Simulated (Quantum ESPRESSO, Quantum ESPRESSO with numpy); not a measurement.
# ZrO2 (Cubic zirconia): gap against V/V0, fitted and tested on a withheld row

The database entry behind the starting cell differs from later determinations by our own check (about 0.5 % short), so it need not match the best structure at ambient conditions.

System: ZrO2 (Cubic zirconia), 1 Zr and 2 O in the cell, space group Fm-3m. Cell as run: a = 3.615, b = 3.615, c = 3.615 Å, angles 60.0, 60.0, 60.0°, 3 atoms. From the study “ZrO2 (Cubic zirconia): band edges against volume”.

Method: DFT PBE, scalar-relativistic, plane waves, PseudoDojo norm-conserving pseudopotentials, table sr-pbe-0.4.1-standard (Quantum ESPRESSO 7.5). Settings shared by all rows: cutoff 84 Ry, 6×6×6 k-mesh. A parabola through the 5 volumes nearest rest with the conduction minimum at Γ gives dE_g/dlnV = -2.82 eV at V/V0 = 1, and the pressures give a bulk modulus of 237 GPa there, so the gap moves by 12 meV/GPa. Semilocal functionals usually give gaps that are too small, and light masses that are too light along with them. Spin–orbit coupling is left out, which can shift and split bands of the heavier elements.

Symmetry fixes shape and sites; hole masses are thermal values and scatter by a few per cent.

Results; the value marked ? is withheld:

```tsv
V/V0	gap (eV)
0.88	3.6736
0.91	3.5864
0.94	3.4998
0.96	3.4425
0.98	?
1	3.3289
1.02	3.2727
1.04	3.2173
1.06	3.1622
```

Q: Fit the rows given and predict the gap at V/V0 = 0.98.

**Law.** While the same band edges bound the gap, it moves smoothly with the deformation; a parabola in u = ln(V/0.98) holds the slope and its change. In symbols, E_g = c0 + c1 u + c2 u², with gap in eV.

**Fit.** Least squares on 8 rows gives c0 = 3.38553, c1 = -2.77664 and c2 = -0.917403.

```tsv
V/V0	u	computed	fit	computed − fit
0.88	-0.10763	3.6736	3.67375	-0.00015
0.91	-0.074108	3.5864	3.58626	0.00014
0.94	-0.041673	3.4998	3.49965	0.00015
0.96	-0.020619	3.4425	3.44239	0.00011
1	0.020203	3.3289	3.32906	-0.00016
1.02	0.040005	3.2727	3.27298	-0.00028
1.04	0.059423	3.2173	3.21729	0.00001
1.06	0.078472	3.1622	3.16199	0.00021
```

The slope at u = 0 is -2.78 eV per unit of ln V, the volume deformation potential of the gap.

**Prediction.** At V/V0 = 0.98, u = 0, so the law predicts 3.38553 eV. The computed value is 3.3855 eV, within one unit of its last digit of the prediction. The row lies between fitted rows, so this is an interpolation. The miss is of the size of the rounding of the printed values.

Measured cost of this study's runs, whether or not they are used above (Quantum ESPRESSO's pw.x, PBE, ZrO2, 3 atoms, cutoff 84 Ry), all on 8 MPI ranks of Arm Neoverse V1, shared host:

| run | k-mesh | dense mesh | runs | wall time |
| --- | --- | --- | --- | --- |
| SCF | 6×6×6 | – | 11 | 2.6 to 5 s each |
| cell relaxation | 6×6×6 | – | 1 | 12 s |
| states at fixed density | 14×14×14 | 14×14×14 | 9 | 6.5 to 9.2 s each |
| bands at fixed density | – | – | 20 | 1.9 to 14 s each |

Each time is that of one step. Some steps read the files of earlier runs, which need not all be listed here.

[Launcher and loader lines and one remark on files are left out of these logs.]

[Logs are printed without paths, hosts, clocks, repeated set-up lines and the standing remarks that a program may print on its own settings, such as how far it seeks lower states.]

[Hosts, paths, dates, database ids (printed as entryN), source tags and the programs' standing remarks are cut or masked in the printed files.]
